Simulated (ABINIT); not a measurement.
# A GW chain in ABINIT: CuCl (R3m), part 2 of 3

Wanted: ground state, empty states, screening and self-energy for CuCl (R3m).

ABINIT 10.8.3; LDA and many-body steps on it, plane waves. Known limits of the many-body steps: not at the basis limit; d shell near the gap, gap tends to lie low; coarse k mesh.

So far. Step 2 (Ground state): The gap is direct, at Γ.

In doubt: a PseudoDojo file used here is known to give poor structures and forces, which bears on pressures, cells, forces and phonons.

### 3. Bands along the symmetry lines

Level of this step: DFT, LDA, plane waves, norm-conserving pseudopotentials (ABINIT).

Levels along a band path, at the cheap level, show where the edges lie and whether the meshes to come will hold them.

The input, run.abi:

```
acell 3*1.0 Angstrom
rprim 
  1.917158992637 1.106872260478 3.068559507900
  -1.917158992637 1.106872260478 3.068559507900
  -0.000000000000 -2.213744520957 3.068559507900
ntypat 2
znucl 29 17
natom 2
typat 1 2
xred 
  0.987294000000 0.987294000000 0.987294000000
  0.245706000000 0.245706000000 0.245706000000
pp_dirpath "pseudos"
pseudos "Cu.upf, Cl.upf"
ecut 38
iscf -2
irdden 1
kptopt 0
nkpt 59
kpt 
  0.00000000 0.00000000 0.00000000
  0.06250000 0.06250000 0.06250000
  0.12500000 0.12500000 0.12500000
  0.18750000 0.18750000 0.18750000
  0.25000000 0.25000000 0.25000000
  0.31250000 0.31250000 0.31250000
  0.37500000 0.37500000 0.37500000
  0.43750000 0.43750000 0.43750000
  0.50000000 0.50000000 0.50000000
  0.53082379 0.46917621 0.50000000
  0.56164757 0.43835243 0.50000000
  0.59247136 0.40752864 0.50000000
  0.62329514 0.37670486 0.50000000
  0.65411893 0.34588107 0.50000000
  0.68494272 0.31505728 0.50000000
  0.71576650 0.28423350 0.50000000
  0.74659029 0.25340971 0.50000000
  0.50000000 -0.25340971 0.25340971
  0.50000000 -0.22173350 0.22173350
  0.50000000 -0.19005728 0.19005728
  0.50000000 -0.15838107 0.15838107
  0.50000000 -0.12670486 0.12670486
  0.50000000 -0.09502864 0.09502864
  0.50000000 -0.06335243 0.06335243
  0.50000000 -0.03167621 0.03167621
  0.50000000 0.00000000 0.00000000
  0.43750000 0.00000000 0.00000000
  0.37500000 0.00000000 0.00000000
  0.31250000 0.00000000 0.00000000
  0.25000000 0.00000000 0.00000000
  0.18750000 0.00000000 0.00000000
  0.12500000 0.00000000 0.00000000
  0.06250000 0.00000000 0.00000000
  0.00000000 0.00000000 0.00000000
  0.04708811 -0.04708811 0.00000000
  0.09417621 -0.09417621 0.00000000
  0.14126432 -0.14126432 0.00000000
  0.18835242 -0.18835242 0.00000000
  0.23544053 -0.23544053 0.00000000
  0.28252864 -0.28252864 0.00000000
  0.32961674 -0.32961674 0.00000000
  0.37670485 -0.37670485 0.00000000
  0.62329515 0.00000000 0.37670485
  0.60788326 0.00000000 0.39211674
  0.59247136 0.00000000 0.40752864
  0.57705947 0.00000000 0.42294053
  0.56164758 0.00000000 0.43835242
  0.54623568 0.00000000 0.45376432
  0.53082379 0.00000000 0.46917621
  0.51541189 0.00000000 0.48458811
  0.50000000 0.00000000 0.50000000
  0.43750000 0.00000000 0.43750000
  0.37500000 0.00000000 0.37500000
  0.31250000 0.00000000 0.31250000
  0.25000000 0.00000000 0.25000000
  0.18750000 0.00000000 0.18750000
  0.12500000 0.00000000 0.12500000
  0.06250000 0.00000000 0.06250000
  0.00000000 0.00000000 0.00000000
istwfk *1
nband 20
nbdbuf 2
tolwfr 1e-08
nstep 40
prtwf 0
prtvol 0
indata_prefix "in"
outdata_prefix "out"
tmpdata_prefix "tmp"
```

Command:

```bash
$ OMP_NUM_THREADS=1 mpirun -n 8 abinit run.abi > log
```

Numbers of over 12 decimals in the logs are rounded to 6 here.

Output:

```text
.Version 10.8.3 of ABINIT. v10.8.2 released Aug 2026.

 Symmetries : space group R3 m (#160); Bravais hR (rhombohedral)
[... echo of the input left out ...]
== DATASET  1 ==================================================================
-   mpi_nproc: 8, omp_nthreads: 1 (-1 if OMP is not activated)

--- !DatasetInfo
iteration_state: {dtset: 1, }
dimensions: {natom: 2, nkpt: 59, mband: 20, nsppol: 1, nspinor: 1, nspden: 1, mpw: 2970, }
cutoff_energies: {ecut:  38.0, pawecutdg:  -1.0, }
electrons: {nelect:   2.60000000E+01, charge:   0.00000000E+00, occopt:   1.00000000E+00, tsmear:   1.00000000E-02, }

 Real(R)+Recip(G) space primitive vectors, cartesian coordinates (Bohr,Bohr^-1):
 R(1)=  3.6229054  2.0916854  5.7987371  G(1)=  0.1380108  0.0796806  0.0574838
 R(2)= -3.6229054  2.0916854  5.7987371  G(2)= -0.1380108  0.0796806  0.0574838
 R(3)=  0.0000000 -4.1833709  5.7987371  G(3)=  0.0000000 -0.1593611  0.0574838
 Unit cell volume ucvol=  2.6365623E+02 bohr^3
 Angles (23,13,12)=  6.08862747E+01  6.08862747E+01  6.08862747E+01 degrees

 getcut: wavevector=  0.0000  0.0000  0.0000  ngfft=  40  40  40
         ecut(hartree)=     38.000   => boxcut(ratio)=   2.01632

--- Pseudopotential description ------------------------------------------------
- Cu Generated using ONCVPSP code by D. R. Hamann
- 29.00000  19.00000  180309                  znucl, zion, pspdat
12 -1012 2 -1 1456                            pspcod,pspxc,lmax,lloc,mmax
     nproj     2     2     2
  pspatm : epsatm=   21.75811831
         --- l  ekb(1:nproj) -->
             0    4.991760   -0.405763
             1   -3.530089   -0.777937
             2   -6.934749   -2.529723
 pspatm: atomic psp has been read  and splines computed

- Cl Generated using ONCVPSP code by D. R. Hamann
- 17.00000   7.00000  180309                  znucl, zion, pspdat
12 -1012 2 -1 1016                            pspcod,pspxc,lmax,lloc,mmax
     nproj     2     2     2
  pspatm : epsatm=    8.88507506
         --- l  ekb(1:nproj) -->
[...]
pspatm: atomic psp has been read  and splines computed

--------------------------------------------------------------------------------

================================================================================
 prteigrs : about to open file out_EIG
 Non-SCF case, kpt    1 (  0.00000  0.00000  0.00000), residuals and eigenvalues=
  7.84E-09  2.80E-09  7.05E-09  2.62E-09  6.86E-09  3.56E-09  1.00E-08  3.27E-09
  2.08E-09  2.71E-09  8.38E-09  4.84E-09  4.04E-09  8.70E-09  2.16E-09  3.23E-09
  2.78E-09  7.61E-09  1.71E-06  4.39E-09
 -3.9035E+00 -2.3549E+00 -2.3549E+00 -2.3543E+00 -4.6803E-01 -3.0100E-02
 -3.0100E-02 -2.0949E-02  9.4788E-02  9.4788E-02  1.4990E-01  1.5429E-01
  1.5429E-01  1.6882E-01  3.9183E-01  3.9183E-01  4.0356E-01  5.7511E-01
  5.7511E-01  6.1255E-01
 Non-SCF case, kpt    2 (  0.06250  0.06250  0.06250), residuals and eigenvalues=
[...]
5.6834E-01  6.2142E-01
 Non-SCF case, kpt    3 (  0.12500  0.12500  0.12500), residuals and eigenvalues=
[...]
7.97E-09  6.97E-09  3.02E-07  9.28E-06
[...]
5.5546E-01  6.2901E-01
[...]
Non-SCF case, kpt   58 (  0.06250  0.00000  0.06250), residuals and eigenvalues=
[...]
5.7631E-01  6.2483E-01
 Non-SCF case, kpt   59 (  0.00000  0.00000  0.00000), residuals and eigenvalues=
[...]
-3.0100E-02 -2.0949E-02  9.4788E-02  9.4788E-02  1.4990E-01  1.5429E-01
  1.5429E-01  1.6882E-01  3.9183E-01  3.9183E-01  4.0356E-01  5.7511E-01
  5.7511E-01  6.1255E-01

--- !ResultsGS
iteration_state: {dtset: 1, }
comment   : Summary of ground state results
lattice_vectors:
- [  3.6229054,   2.0916854,   5.7987371, ]
- [ -3.6229054,   2.0916854,   5.7987371, ]
- [ -0.0000000,  -4.1833709,   5.7987371, ]
lattice_lengths: [   7.15024,    7.15024,    7.15024, ]
lattice_angles: [ 60.886,  60.886,  60.886, ] # degrees, (23, 13, 12)
lattice_volume:   2.6365623E+02
convergence: {deltae:  0.000E+00, res2:  0.000E+00, residm:  9.995E-09, diffor:  0.000E+00, }
etotal    :  -2.05884412E+02
entropy   :   0.00000000E+00
fermie    :   1.54294507E-01
cartesian_stress_tensor: null
pressure_GPa: null
xred      :
- [  9.8729E-01,   9.8729E-01,   9.8729E-01, Cu]
- [  2.4571E-01,   2.4571E-01,   2.4571E-01, Cl]
cartesian_forces: null
force_length_stats: {min: null, max: null, mean: null, }

 Integrated electronic density in atomic spheres:
 ------------------------------------------------
 Atom  Sphere_radius  Integrated_density
[...]
================================================================================

 ----iterations are completed or convergence reached----

 Mean square residual over all n,k,spin=   50.754E-10; max=  99.951E-10
 reduced coordinates (array xred) for    2 atoms
       0.987294000000      0.987294000000      0.987294000000
       0.245706000000      0.245706000000      0.245706000000

 cartesian coordinates (angstrom) at end:
[...]
length scales=  1.889726125908  1.889726125908  1.889726125908 bohr
              =  1.000000000000  1.000000000000  1.000000000000 angstroms
 prteigrs : about to open file out_EIG
 Eigenvalues (hartree) for nkpt=  59  k points:
 kpt#   1, nband= 20, wtk=  1.00000, kpt=  0.0000  0.0000  0.0000 (reduced coord)
[...]
kpt#   2, nband= 20, wtk=  1.00000, kpt=  0.0625  0.0625  0.0625 (reduced coord)
[...]
kpt#   3, nband= 20, wtk=  1.00000, kpt=  0.1250  0.1250  0.1250 (reduced coord)
[...]
kpt#  58, nband= 20, wtk=  1.00000, kpt=  0.0625  0.0000  0.0625 (reduced coord)
[...]
0.40480    0.55677    0.57631    0.62483
 kpt#  59, nband= 20, wtk=  1.00000, kpt=  0.0000  0.0000  0.0000 (reduced coord)
  -3.90346   -2.35487   -2.35487   -2.35434   -0.46803   -0.03010   -0.03010   -0.02095
   0.09479    0.09479    0.14990    0.15429    0.15429    0.16882    0.39183    0.39183
   0.40356    0.57511    0.57511    0.61255

== END DATASET(S) ==============================================================
================================================================================

 -outvars: echo values of variables after computation  --------
            nband          20
             nkpt          59
          spgroup         160
 [... the other variables as echoed above ...]

 Calculation completed.
```

Wall time 11 s (8 MPI ranks of Arm Neoverse V1, shared host); peak memory 0.51 GiB; 86 s of CPU time.

Numbers from this step:

- gap: 0.3954 eV
- k of the valence top: 0, 0, 0
- k of the conduction bottom: 0, 0, 0
- least direct gap: 0.3954 eV

The gap is 0.395 eV, as in the run before at this level.

Electronic bands along the path, in eV, zero at the top of the highest filled band:

| point | band 10 | band 11 | band 12 | band 13 | band 14 | band 15 | band 16 | band 17 |
| --- | --- | --- | --- | --- | --- | --- | --- | --- |
| Γ | -1.62 | -0.12 | 0.00 | 0.00 | 0.40 | 6.46 | 6.46 | 6.78 |
| halfway | -1.62 | -0.90 | -0.25 | -0.25 | 2.04 | 5.92 | 6.95 | 6.95 |
| T | -1.53 | -1.41 | -0.54 | -0.54 | 2.60 | 6.75 | 6.82 | 6.82 |
| halfway | -1.57 | -1.39 | -0.99 | -0.73 | 3.90 | 5.39 | 6.87 | 8.01 |
| H2 | -1.72 | -1.44 | -1.23 | -0.88 | 4.90 | 5.19 | 7.21 | 7.68 |
| jump to H0 | -1.72 | -1.44 | -1.23 | -0.88 | 4.90 | 5.19 | 7.21 | 7.68 |
| halfway | -1.60 | -1.44 | -1.06 | -0.75 | 4.11 | 5.53 | 6.91 | 8.18 |
| L | -1.55 | -1.49 | -0.71 | -0.60 | 2.79 | 6.67 | 6.99 | 7.17 |
| halfway | -1.62 | -0.96 | -0.33 | -0.32 | 2.10 | 5.88 | 7.12 | 7.14 |
| Γ | -1.62 | -0.12 | 0.00 | 0.00 | 0.40 | 6.46 | 6.46 | 6.78 |
| halfway | -1.58 | -1.08 | -0.84 | -0.32 | 2.94 | 5.85 | 6.62 | 7.44 |
| S0 | -1.55 | -1.48 | -1.15 | -0.98 | 4.16 | 4.95 | 7.93 | 9.12 |
| jump to S2 | -1.55 | -1.48 | -1.15 | -0.98 | 4.16 | 4.95 | 7.93 | 9.12 |
| halfway | -1.57 | -1.46 | -1.17 | -1.13 | 3.59 | 4.51 | 8.38 | 10.14 |
| F | -1.50 | -1.43 | -1.22 | -1.20 | 3.25 | 4.36 | 8.60 | 10.88 |
| halfway | -1.52 | -0.77 | -0.66 | -0.65 | 2.71 | 4.84 | 8.04 | 8.07 |
| Γ | -1.62 | -0.12 | 0.00 | 0.00 | 0.40 | 6.46 | 6.46 | 6.78 |

### 4. Empty states on the mesh, 4×4×4 mesh, 39 bands

The sums over transitions need many empty states on a uniform mesh; this step solves for them.

The input, run.abi:

```
acell 3*1.0 Angstrom
rprim 
  1.917158992637 1.106872260478 3.068559507900
  -1.917158992637 1.106872260478 3.068559507900
  -0.000000000000 -2.213744520957 3.068559507900
ntypat 2
znucl 29 17
natom 2
typat 1 2
xred 
  0.987294000000 0.987294000000 0.987294000000
  0.245706000000 0.245706000000 0.245706000000
pp_dirpath "pseudos"
pseudos "Cu.upf, Cl.upf"
ecut 38
ngkpt 4 4 4
nshiftk 1
shiftk 0 0 0
kptopt 1
chksymbreak 0
iscf -2
irdden 1
istwfk *1
nband 39
nbdbuf 4
tolwfr 1e-09
nstep 60
prtvol 0
indata_prefix "in"
outdata_prefix "out"
tmpdata_prefix "tmp"
```

Output:

```text
.Version 10.8.3 of ABINIT. v10.8.2 released Aug 2026.

 Symmetries : space group R3 m (#160); Bravais hR (rhombohedral)
[... echo of the input left out ...]
== DATASET  1 ==================================================================
-   mpi_nproc: 8, omp_nthreads: 1 (-1 if OMP is not activated)
-    --> not optimal distribution: autoparal keyword recommended in input file <--

--- !DatasetInfo
iteration_state: {dtset: 1, }
dimensions: {natom: 2, nkpt: 13, mband: 39, nsppol: 1, nspinor: 1, nspden: 1, mpw: 2970, }
cutoff_energies: {ecut:  38.0, pawecutdg:  -1.0, }
electrons: {nelect:   2.60000000E+01, charge:   0.00000000E+00, occopt:   1.00000000E+00, tsmear:   1.00000000E-02, }

 Real(R)+Recip(G) space primitive vectors, cartesian coordinates (Bohr,Bohr^-1):
 R(1)=  3.6229054  2.0916854  5.7987371  G(1)=  0.1380108  0.0796806  0.0574838
 R(2)= -3.6229054  2.0916854  5.7987371  G(2)= -0.1380108  0.0796806  0.0574838
 R(3)=  0.0000000 -4.1833709  5.7987371  G(3)=  0.0000000 -0.1593611  0.0574838
 Unit cell volume ucvol=  2.6365623E+02 bohr^3
 Angles (23,13,12)=  6.08862747E+01  6.08862747E+01  6.08862747E+01 degrees

 getcut: wavevector=  0.0000  0.0000  0.0000  ngfft=  40  40  40
         ecut(hartree)=     38.000   => boxcut(ratio)=   2.01632

--- Pseudopotential description ------------------------------------------------
- Cu Generated using ONCVPSP code by D. R. Hamann
- 29.00000  19.00000  180309                  znucl, zion, pspdat
12 -1012 2 -1 1456                            pspcod,pspxc,lmax,lloc,mmax
     nproj     2     2     2
  pspatm : epsatm=   21.75811831
         --- l  ekb(1:nproj) -->
             0    4.991760   -0.405763
             1   -3.530089   -0.777937
             2   -6.934749   -2.529723
 pspatm: atomic psp has been read  and splines computed

- Cl Generated using ONCVPSP code by D. R. Hamann
- 17.00000   7.00000  180309                  znucl, zion, pspdat
12 -1012 2 -1 1016                            pspcod,pspxc,lmax,lloc,mmax
     nproj     2     2     2
  pspatm : epsatm=    8.88507506
         --- l  ekb(1:nproj) -->
[...]
pspatm: atomic psp has been read  and splines computed

--------------------------------------------------------------------------------

================================================================================
 prteigrs : about to open file out_EIG
 Non-SCF case, kpt    1 (  0.00000  0.00000  0.00000), residuals and eigenvalues=
  2.13E-10  4.26E-10  4.67E-10  2.82E-10  5.72E-10  3.79E-10  9.73E-10  1.79E-10
  7.94E-10  4.85E-10  2.02E-10  6.99E-10  3.54E-10  5.96E-10  4.24E-10  2.34E-10
  4.14E-10  3.53E-10  1.87E-10  5.60E-10  4.18E-10  5.94E-10  9.97E-10  3.01E-10
[...]
4.68E-10  7.17E-10  9.46E-10  8.81E-07  4.58E-06  1.43E-04  7.92E-04
 -3.9035E+00 -2.3549E+00 -2.3549E+00 -2.3543E+00 -4.6803E-01 -3.0100E-02
 -3.0100E-02 -2.0949E-02  9.4788E-02  9.4788E-02  1.4990E-01  1.5429E-01
  1.5429E-01  1.6882E-01  3.9183E-01  3.9183E-01  4.0356E-01  5.7511E-01
  5.7511E-01  6.1255E-01  6.8427E-01  6.8550E-01  6.8550E-01  7.8205E-01
  1.0285E+00  1.0285E+00  1.0357E+00  1.1066E+00  1.1066E+00  1.1333E+00
  1.1816E+00  1.1816E+00  1.3151E+00  1.3453E+00  1.3453E+00  1.5484E+00
[...]
prteigrs : prtvol=0 or 1, do not print more k-points.

--- !ResultsGS
iteration_state: {dtset: 1, }
comment   : Summary of ground state results
lattice_vectors:
- [  3.6229054,   2.0916854,   5.7987371, ]
- [ -3.6229054,   2.0916854,   5.7987371, ]
- [ -0.0000000,  -4.1833709,   5.7987371, ]
lattice_lengths: [   7.15024,    7.15024,    7.15024, ]
lattice_angles: [ 60.886,  60.886,  60.886, ] # degrees, (23, 13, 12)
lattice_volume:   2.6365623E+02
convergence: {deltae:  0.000E+00, res2:  0.000E+00, residm:  9.967E-10, diffor:  0.000E+00, }
etotal    :  -2.05884412E+02
entropy   :   0.00000000E+00
fermie    :   1.54294507E-01
cartesian_stress_tensor: null
pressure_GPa: null
xred      :
- [  9.8729E-01,   9.8729E-01,   9.8729E-01, Cu]
- [  2.4571E-01,   2.4571E-01,   2.4571E-01, Cl]
cartesian_forces: null
force_length_stats: {min: null, max: null, mean: null, }

 Integrated electronic density in atomic spheres:
 ------------------------------------------------
 Atom  Sphere_radius  Integrated_density
[...]
================================================================================

 ----iterations are completed or convergence reached----

 Mean square residual over all n,k,spin=   45.299E-11; max=  99.666E-11
 reduced coordinates (array xred) for    2 atoms
       0.987294000000      0.987294000000      0.987294000000
       0.245706000000      0.245706000000      0.245706000000

 cartesian coordinates (angstrom) at end:
    1      0.000000    -9.9e-13     9.088711
    2      0.000000    -2.5e-13     2.261890
 length scales=  1.889726125908  1.889726125908  1.889726125908 bohr
              =  1.000000000000  1.000000000000  1.000000000000 angstroms
 prteigrs : about to open file out_EIG
 Eigenvalues (hartree) for nkpt=  13  k points:
 kpt#   1, nband= 39, wtk=  0.01563, kpt=  0.0000  0.0000  0.0000 (reduced coord)
[...]
0.40356    0.57511    0.57511    0.61255    0.68427    0.68550    0.68550    0.78205
   1.02854    1.02854    1.03572    1.10664    1.10664    1.13330    1.18160    1.18160
   1.31507    1.34529    1.34529    1.54843    1.61253    1.61261    1.71614
 prteigrs : prtvol=0 or 1, do not print more k-points.

== END DATASET(S) ==============================================================
================================================================================

 -outvars: echo values of variables after computation  --------
            nband          39
             nkpt          13
          spgroup         160
 [... the other variables as echoed above ...]

 Calculation completed.
```

Wall time 6.4 s (8 MPI ranks); peak memory 0.48 GiB.

This step gave:

```yaml
gap: 0.3954 eV
k_of_the_valence_top: 0, 0, 0
k_of_the_conduction_bottom: 0, 0, 0
least_direct_gap: 0.3954 eV
k_points_computed: 13
lowest_point_of_the_top_converged_band_above_the_valence_top: 31.09 eV
```

On this mesh the gap is 0.395 eV.

### 5. Screening, 4×4×4 mesh, 35 bands, screening to 87.1 eV

The RPA dielectric matrix is built and inverted for each q.

This step: RPA screening on LDA, plane waves, norm-conserving pseudopotentials.

Edit run.abi of step 4 so:

```diff
@@ -20,10 +20,11 @@
 chksymbreak 0
-iscf -2
-irdden 1
 istwfk *1
-nband 39
-nbdbuf 4
-tolwfr 1e-09
-nstep 60
-prtvol 0
+occopt 1
+irdwfk 1
+optdriver 3
+nband 35
+ecuteps 3.2
+inclvkb 2
+awtr 1
+symchi 1
 indata_prefix "in"
```

Output:

```text
.Version 10.8.3 of ABINIT. v10.8.2 released Aug 2026.

 Symmetries : space group R3 m (#160); Bravais hR (rhombohedral)
[... echo of the input left out ...]
== DATASET  1 ==================================================================
-   mpi_nproc: 8, omp_nthreads: 1 (-1 if OMP is not activated)

--- !DatasetInfo
iteration_state: {dtset: 1, }
dimensions: {natom: 2, nkpt: 13, mband: 35, nsppol: 1, nspinor: 1, nspden: 1, mpw: 2970, }
cutoff_energies: {ecut:  38.0, pawecutdg:  -1.0, }
electrons: {nelect:   2.60000000E+01, charge:   0.00000000E+00, occopt:   1.00000000E+00, tsmear:   1.00000000E-02, }

 SCREENING: Calculation of the susceptibility and dielectric matrices

 Based on a program developped by R.W. Godby, V. Olevano, G. Onida, and L. Reining.
 Incorporated in ABINIT by V. Olevano, G.-M. Rignanese, and M. Torrent.
.Using double precision arithmetic ; gwpc =  8

[... cell and pseudopotentials left out ...]
--------------------------------------------------------------------------------

 ==== K-mesh for the wavefunctions ====
 Number of points in the irreducible wedge :    13
[... list of points left out ...]
 Together with  6 symmetry operations and time-reversal symmetry
 yields    64 points in the full Brillouin Zone.

 ==== Q-mesh for the screening function ====
 Number of points in the irreducible wedge :    13
[... list of points left out ...]
 Together with  6 symmetry operations and time-reversal symmetry
 yields    64 points in the full Brillouin Zone.

 setmesh: FFT mesh size selected  =    25x   25x   25
          total number of points  =        15625

 vcoul_init : cutoff-mode = AUXILIARY_FUNCTION
 q-points for optical limit:   1
     1)      0.000010    0.000020    0.000030

- screening: taking advantage of time-reversal symmetry
- Maximum band index for partially occupied states nbvw = 13
- Remaining bands to be divided among processors   nbcw = 22
- Number of bands treated by each node ~2

 Number of electrons calculated from density =   26.0000; Expected =   26.0000
 average of density, n =  0.098613
 r_s =    1.3427
 omega_plasma =   30.2917 [eV]

 calculating chi0 at frequencies [eV] :
  1    0.000000E+00    0.000000E+00
  2    0.000000E+00    3.029167E+01

--------------------------------------------------------------------------------
  q-point number  1        q = ( 0.000000, 0.000000, 0.000000) [r.l.u.]
--------------------------------------------------------------------------------
[... chi0 elements left out ...]
 For q-point:  0.000010 0.000020 0.000030
  dielectric constant =  23.8538
  dielectric constant without local fields =  24.2968

  Average fulfillment of the sum rule on Im[epsilon] for q-point    1 :     22.67  [%]
[... wings left out ...]
  q-point number  2        q = ( 0.250000, 0.000000, 0.000000) [r.l.u.]
--------------------------------------------------------------------------------
[... chi0 elements left out ...]
  Average fulfillment of the sum rule on Im[epsilon] for q-point    2 :     33.68  [%]

 [... 11 further q-points ...]
```

It took 6.3 s on 8 MPI ranks; peak memory 0.99 GiB.

Numbers from this step:

| Item | Value |
| --- | --- |
| ε∞ with local fields, on this mesh, along the program's q direction | 23.85 |
| the same without local fields | 24.30 |
| plasma frequency | 30.29 eV |
| plane waves in the screening matrix | 65 |

Local fields lower ε∞ by 2 %. On a Γ-centred mesh this coarse the value itself is usually too large, while a short band sum pulls it down.

(Part 2 of 3 ends here.)

[Paths, hosts, dates, memory and timing lines, banners, echoed tables and standing remarks are left out of the program output.]

[Logs are printed without paths, hosts, clocks, repeated set-up lines and the standing remarks that a program may print on its own settings, such as how far it seeks lower states.]

[Runs of the session that timed out or met a known fault of the program may be left out.]

[Hosts, paths, dates, database ids (printed as entryN), source tags and the programs' standing remarks are cut or masked in the printed files.]

[G0W0 gaps are taken among the corrected bands and points alone; a level outside them can change the order at an edge.]

[Where the unnamed code stands beside ABINIT at settings called matched, ABINIT's density can come from a denser mesh and the files from another edition; pairs whose starting gaps differed by over 0.03 eV were left out, so agreement reads better than it is.]
